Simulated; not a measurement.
Computed results, one entry a study.

### A frame of liquid Na2CO3 from 1140 K (114 atoms): geometry optimisation

The cell holds 114 atoms: 19 C, 57 O and 38 Na. Cell: a = 11.108 Å, b = 12.022 Å, c = 10.972 Å, α = 88.4°, β = 92.4°, γ = 91.5°. 38 Na+, 19 CO3 2- placed at random, at 1.97 g/cm^3; overlaps pushed apart, then 10 ps at 1540 K with harmonic planar carbonate ions with charges +1 on C and -1 on O; Joung-Cheatham ions (J. Phys. Chem. B 112, 9020 (2008)); charges of ions scaled by 0.8. Snapshot after 20 ps at 1140 K and fixed volume. The density is a measured one.; then relaxed.

* method: Kohn-Sham DFT, r2SCAN, PAW (set soft_2), plane waves
* program: unnamed code
* settings of one run: cutoff 500 eV, 1×1×1 k-mesh, fixed occupations, threads 4, repeats 1×1×1
* cost: 3 runs, 26 min in all on 4 threads of Intel Xeon 6975P-C (Granite Rapids), shared host (the runs of this entry)
* notes: One k-point samples the zone, so gaps and level spacings can miss the band edges. The highest filled and lowest empty levels differ by 4.17 eV (at Γ alone); a semilocal functional tends to put such gaps too low. In a disordered cell it changes from sample to sample and from frame to frame.
* energy change in the relaxation: -261.3 meV/atom
* r.m.s. displacement: 0.777 Å
* largest displacement: 2.493 Å
* free energy per atom: -822.9578 eV/atom
* pressure: 0.01392 GPa
* r.m.s. force component: 0.00469 eV/Å
* spacing of highest filled and lowest empty level: 4.167 eV
* wall time of the 3 DFT runs: 26 min

Relaxation lowers the energy by 261 meV/atom and moves atoms by 0.78 Å r.m.s.; the r.m.s. force component goes from 2.3 to 0.0047 eV/Å, the pressure goes from 2.9 to 0.014 GPa, and the gap from 1.51 to 4.17 eV. Displacements are taken in the final cell, so they leave out its strain. By the final cutoffs 33 of 254 bonded pairs parted and 54 joined. The cell shrank by 13.8 % in volume.

[Hosts, paths, dates, database ids (printed as entryN), source tags and the programs' standing remarks are cut or masked in the printed files.]
